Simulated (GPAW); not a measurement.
An input for GPAW 26.7.0 (MgI2 (P-3m1)):

```python
import json
import numpy as np
from gpaw.mpi import world
from gpaw.response.g0w0 import G0W0

gw = G0W0('full.gpw',
    filename='gw',
    kpts=[0],
    bands=(10, 14),
    ecut=160.0,
    integrate_gamma='WS',
    ppa=True,
    ecut_extrapolation=True)
gw.calculate()
res = {mode: {k: v for k, v in r.items() if k != 'sigma_eskwn'}
       for mode, r in gw.all_results.items()}

if world.rank == 0:
    with open('result.json', 'w') as f:
        json.dump(res, f, default=lambda x: x.tolist())
```

The database entry behind the starting cell has ideal inner coordinates that were not refined, so it need not match the best structure at ambient conditions.

```sh
mpirun -n 4 gpaw python run.py
```

The stored states that it reads are on a 3×3×2 mesh. It takes space group P-3m1 (No. 164, trigonal). Conventional cell: a = 4.140 Å, b = 4.140 Å, c = 6.880 Å, α = 90.00°, β = 90.00°, γ = 120.00°. Nearest to Mg lie 6 I at 2.94 Å. Nearest to I lie 3 Mg at 2.94 Å. Farther neighbours and most contacts between anions are not listed.

**Question.** Estimate wall time and host memory on 4 MPI ranks of Arm Neoverse V2, shared host.

It took 2.7 min; on shared hardware allow 82 s to 5.4 min. Peak host memory was 1.7 GiB.

The screening grows as filled bands × empty bands × pairs of k points, times the square of the screening basis for the matrix.

[Paths, hosts, dates, memory and timing lines, banners, echoed tables and standing remarks are left out of the program output.]

[Logs are printed without paths, hosts, clocks, repeated set-up lines and the standing remarks that a program may print on its own settings, such as how far it seeks lower states.]

[Runs of the session that timed out or met a known fault of the program may be left out.]

[Hosts, paths, dates, database ids (printed as entryN), source tags and the programs' standing remarks are cut or masked in the printed files.]
